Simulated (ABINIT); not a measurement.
# Quasiparticle gap of PbSe (Clausthalite) in ABINIT

Aim: the G0W0 gap of PbSe (Clausthalite) on LDA, step by step.

Calculated with ABINIT 10.8.3; LDA and many-body steps on it, plane waves.

## (1) Starting point

It takes space group Fm-3m (No. 225, cubic). Conventional cell: a = 6.121 Å, b = 6.121 Å, c = 6.121 Å, α = 90.00°, β = 90.00°, γ = 90.00°. Nearest to Pb lie 6 Se at 3.06 Å. Nearest to Se lie 6 Pb at 3.06 Å. Farther neighbours and most contacts between anions are not listed.

The cell and positions come from the Crystallography Open Database and are kept as given unless a step says otherwise. Spin-orbit coupling is left out unless a step names it.

## (2) Ground state

This step: ABINIT 10.8.3; DFT, LDA, plane waves, norm-conserving pseudopotentials.

The ground-state density comes first.

The input, run.abi:

```
acell 3*1.0 Angstrom
rprim 
  -0.000000000000 3.060650000000 3.060650000000
  3.060650000000 -0.000000000000 3.060650000000
  3.060650000000 3.060650000000 -0.000000000000
ntypat 2
znucl 82 34
natom 2
typat 1 2
xred 
  0.000000000000 0.000000000000 0.000000000000
  0.500000000000 0.500000000000 0.500000000000
pp_dirpath "pseudos"
pseudos "Pb.upf, Se.upf"
ecut 48
ngkpt 6 6 6
nshiftk 1
shiftk 0 0 0
kptopt 1
chksymbreak 0
nband 28
occopt 1
tolvrs 1e-10
nstep 60
prtwf 0
optforces 0
optstress 0
indata_prefix "in"
outdata_prefix "out"
tmpdata_prefix "tmp"
```

The run is started by

```console
$ OMP_NUM_THREADS=1 mpirun -n 8 abinit run.abi > log
```

Numbers of over 12 decimals in the logs are rounded to 6 here.

Output:

```text
.Version 10.8.3 of ABINIT. v10.8.2 released Aug 2026.

 Symmetries : space group Fm -3 m (#225); Bravais cF (face-center cubic)
================================================================================
 Values of the parameters that define the memory need of the present run
     intxc =       0    ionmov =       0      iscf =       7    lmnmax =       6
     lnmax =       6     mgfft =      54  mpssoang =       3    mqgrid =    3001
     natom =       2  nloc_mem =       1    nspden =       1   nspinor =       1
    nsppol =       1      nsym =      48    n1xccc =    2501    ntypat =       2
    occopt =       1   xclevel =       1
-    mband =          28        mffmem =           1         mkmem =           2
       mpw =        6168          nfft =      157464          nkpt =          16
================================================================================
  Rough estimation (10% accuracy) of disk space for files :
================================================================================

--------------------------------------------------------------------------------
------------- Echo of variables that govern the present computation ------------
--------------------------------------------------------------------------------
 -outvars: echo values of preprocessed input variables --------
            acell      1.8897261259E+00  1.8897261259E+00  1.8897261259E+00 Bohr

      chksymbreak           0
             ecut      4.80000000E+01 Hartree
-          fftalg         312

              ixc       -1012
              kpt      0.00000000E+00  0.00000000E+00  0.00000000E+00
                       1.66666667E-01  0.00000000E+00  0.00000000E+00
                       3.33333333E-01  0.00000000E+00  0.00000000E+00
                       5.00000000E-01  0.00000000E+00  0.00000000E+00
                       1.66666667E-01  1.66666667E-01  0.00000000E+00
                       3.33333333E-01  1.66666667E-01  0.00000000E+00
                       5.00000000E-01  1.66666667E-01  0.00000000E+00
                      -3.33333333E-01  1.66666667E-01  0.00000000E+00
                      -1.66666667E-01  1.66666667E-01  0.00000000E+00
   [... 5 further rows ...]
                      -3.33333333E-01  3.33333333E-01  1.66666667E-01
                      -3.33333333E-01  5.00000000E-01  1.66666667E-01
         kptrlatt        6    0    0      0    6    0      0    0    6
          kptrlen      4.90770878E+01
P           mkmem           2
            natom           2
            nband          28
            ngfft          54      54      54
             nkpt          16
            nstep          60
             nsym          48
           ntypat           2
              occ      2.000000  2.000000  2.000000  2.000000  2.000000  2.000000
                       2.000000  2.000000  2.000000  2.000000  2.000000  2.000000
                       2.000000  2.000000  2.000000  2.000000  2.000000  2.000000
                       2.000000  2.000000  2.000000  2.000000  2.000000  0.000000
                       0.000000  0.000000  0.000000  0.000000
        optforces           0
        optstress           0
            prtwf           0
            rprim     -0.0000000000E+00  3.0606500000E+00  3.0606500000E+00
[...]
spgroup         225

           tolvrs      1.00000000E-10

             xred      0.0000000000E+00  0.0000000000E+00  0.0000000000E+00
[...]
znucl       82.00000   34.00000

================================================================================

 chkinp: Checking input parameters for consistency.

================================================================================
== DATASET  1 ==================================================================
-   mpi_nproc: 8, omp_nthreads: 1 (-1 if OMP is not activated)

--- !DatasetInfo
iteration_state: {dtset: 1, }
dimensions: {natom: 2, nkpt: 16, mband: 28, nsppol: 1, nspinor: 1, nspden: 1, mpw: 6168, }
cutoff_energies: {ecut:  48.0, pawecutdg:  -1.0, }
electrons: {nelect:   4.60000000E+01, charge:   0.00000000E+00, occopt:   1.00000000E+00, tsmear:   1.00000000E-02, }

 Real(R)+Recip(G) space primitive vectors, cartesian coordinates (Bohr,Bohr^-1):
 R(1)=  0.0000000  5.7837903  5.7837903  G(1)= -0.0864485  0.0864485  0.0864485
 R(2)=  5.7837903  0.0000000  5.7837903  G(2)=  0.0864485 -0.0864485  0.0864485
 R(3)=  5.7837903  5.7837903  0.0000000  G(3)=  0.0864485  0.0864485 -0.0864485
 Unit cell volume ucvol=  3.8696136E+02 bohr^3
 Angles (23,13,12)=  6.00000000E+01  6.00000000E+01  6.00000000E+01 degrees

 getcut: wavevector=  0.0000  0.0000  0.0000  ngfft=  54  54  54
         ecut(hartree)=     48.000   => boxcut(ratio)=   2.11753

--- Pseudopotential description ------------------------------------------------
- Pb Generated using ONCVPSP code by D. R. Hamann
- 82.00000  22.00000  180309                  znucl, zion, pspdat
12 -1012 2 -1 1638                            pspcod,pspxc,lmax,lloc,mmax
     nproj     2     2     2
  pspatm : epsatm=   27.30978712
         --- l  ekb(1:nproj) -->
[...]
pspatm: atomic psp has been read  and splines computed

- Se Generated using ONCVPSP code by D. R. Hamann
- 34.00000  24.00000  180309                  znucl, zion, pspdat
12 -1012 2 -1 1198                            pspcod,pspxc,lmax,lloc,mmax
     nproj     2     2     2
  pspatm : epsatm=   25.89836092
         --- l  ekb(1:nproj) -->
[...]
2  -10.200299   -4.476278
 pspatm: atomic psp has been read  and splines computed

   2.44757481E+03                                ecore*ucvol(ha*bohr**3)
--------------------------------------------------------------------------------

_setup2: Arith. and geom. avg. npw (full set) are    6146.134    6146.124

================================================================================

--- !BeginCycle
iteration_state: {dtset: 1, }
solver: {iscf: 7, nstep: 60, nline: 4, wfoptalg: 0, }
tolerances: {tolvrs: 1.00E-10, }

     iter   Etot(hartree)      deltaE(h)  residm     vres2
 ETOT  1  -549.72946764146    -5.497E+02 1.586E+00 5.245E+01
 ETOT  2  -551.22309754386    -1.494E+00 4.446E-02 6.789E+01
 ETOT  3  -551.22831961562    -5.222E-03 1.969E-03 1.520E+01
 ETOT  4  -551.22987075778    -1.551E-03 1.525E-03 9.818E-02
 ETOT  5  -551.22988331901    -1.256E-05 8.331E-04 2.633E-02
 ETOT  6  -551.22988630873    -2.990E-06 4.175E-04 8.533E-04
 ETOT  7  -551.22988635267    -4.393E-08 1.835E-04 2.673E-04
 ETOT  8  -551.22988637254    -1.987E-08 8.371E-05 5.708E-06
 ETOT  9  -551.22988637293    -3.911E-10 3.563E-05 9.878E-08
 ETOT 10  -551.22988637299    -5.798E-11 2.755E-05 3.963E-11

 At SCF step   10       vres2   =  3.96E-11 < tolvrs=  1.00E-10 =>converged.

--- !ResultsGS
iteration_state: {dtset: 1, }
comment   : Summary of ground state results
lattice_vectors:
- [ -0.0000000,   5.7837903,   5.7837903, ]
- [  5.7837903,  -0.0000000,   5.7837903, ]
- [  5.7837903,   5.7837903,  -0.0000000, ]
lattice_lengths: [   8.17951,    8.17951,    8.17951, ]
lattice_angles: [ 60.000,  60.000,  60.000, ] # degrees, (23, 13, 12)
lattice_volume:   3.8696136E+02
convergence: {deltae: -5.798E-11, res2:  3.963E-11, residm:  2.755E-05, diffor:  0.000E+00, }
etotal    :  -5.51229886E+02
entropy   :   0.00000000E+00
fermie    :   2.49337712E-01
cartesian_stress_tensor: null
pressure_GPa: null
xred      :
- [  0.0000E+00,   0.0000E+00,   0.0000E+00, Pb]
- [  5.0000E-01,   5.0000E-01,   5.0000E-01, Se]
cartesian_forces: null
force_length_stats: {min: null, max: null, mean: null, }

 Integrated electronic density in atomic spheres:
 ------------------------------------------------
 Atom  Sphere_radius  Integrated_density
    1        2.00000         17.99440214
    2        2.00000         21.20853738
================================================================================

 ----iterations are completed or convergence reached----

 Mean square residual over all n,k,spin=   15.834E-08; max=  27.551E-06
 reduced coordinates (array xred) for    2 atoms
       0.000000000000      0.000000000000      0.000000000000
       0.500000000000      0.500000000000      0.500000000000
 rms dE/dt=  0.0000E+00; max dE/dt=  0.0000E+00; dE/dt below (all hartree)
    1       0.000000000000      0.000000000000      0.000000000000
    2       0.000000000000      0.000000000000      0.000000000000

 cartesian coordinates (angstrom) at end:
    1      0.000000     0.000000     0.000000
    2      3.060650     3.060650     3.060650
 length scales=  1.889726125908  1.889726125908  1.889726125908 bohr
              =  1.000000000000  1.000000000000  1.000000000000 angstroms
 prteigrs : about to open file out_EIG
 Fermi (or HOMO) energy (hartree) =   0.24934   Average Vxc (hartree)=  -0.38439
 Eigenvalues (hartree) for nkpt=  16  k points:
 kpt#   1, nband= 28, wtk=  0.00463, kpt=  0.0000  0.0000  0.0000 (reduced coord)
  -7.34388   -5.14031   -5.14031   -5.14031   -4.88703   -2.73883   -2.73883   -2.73883
  -1.49120   -1.49120   -1.49111   -1.49111   -1.49111   -0.36467   -0.36467   -0.36458
  -0.36458   -0.36458   -0.25096    0.01309    0.18190    0.18190    0.18190    0.41917
   0.41917    0.41917    0.48963    0.48963
 prteigrs : prtvol=0 or 1, do not print more k-points.

--- !EnergyTerms
iteration_state     : {dtset: 1, }
comment             : Components of total free energy in Hartree
kinetic             :  2.04793378723997E+02
hartree             :  1.99314374832237E+02
xc                  : -6.60260252723181E+01
Ewald energy        : -2.59808509956887E+02
psp_core            :  6.32511419639864E+00
local_psp           : -5.61113601004125E+02
non_local_psp       : -7.47146178922874E+01
total_energy        : -5.51229886372986E+02
total_energy_eV     : -1.49997293484235E+04
band_energy         : -8.98369574605241E+01

== END DATASET(S) ==============================================================
================================================================================

 -outvars: echo values of variables after computation  --------
           etotal     -5.5122988637E+02
            nband          28
             nkpt          16
          spgroup         225
 [... the other variables as echoed above ...]

 Calculation completed.
```

Elapsed: 35 s, on 8 MPI ranks of Arm Neoverse N1, shared host; peak memory 0.76 GiB; 4.6 min of CPU time.

Numbers from this step:

| Property | Result |
| --- | --- |
| total energy | -14999.7293 eV |
| gap | 0.1888 eV |
| k of the valence top | 0.5, 0, 0 |
| k of the conduction bottom | 0.5, 0, 0 |
| least direct gap | 0.1888 eV |

The gap is direct, at (0.500, 0.000, 0.000).

[end of part 1 of 3]

[Paths, hosts, dates, memory and timing lines, banners, echoed tables and standing remarks are left out of the program output.]

[Logs are printed without paths, hosts, clocks, repeated set-up lines and the standing remarks that a program may print on its own settings, such as how far it seeks lower states.]

[Runs of the session that timed out or met a known fault of the program may be left out.]

[Hosts, paths, dates, database ids (printed as entryN), source tags and the programs' standing remarks are cut or masked in the printed files.]

[G0W0 gaps are taken among the corrected bands and points alone; a level outside them can change the order at an edge.]

[Where the unnamed code stands beside ABINIT at settings called matched, ABINIT's density can come from a denser mesh and the files from another edition; pairs whose starting gaps differed by over 0.03 eV were left out, so agreement reads better than it is.]
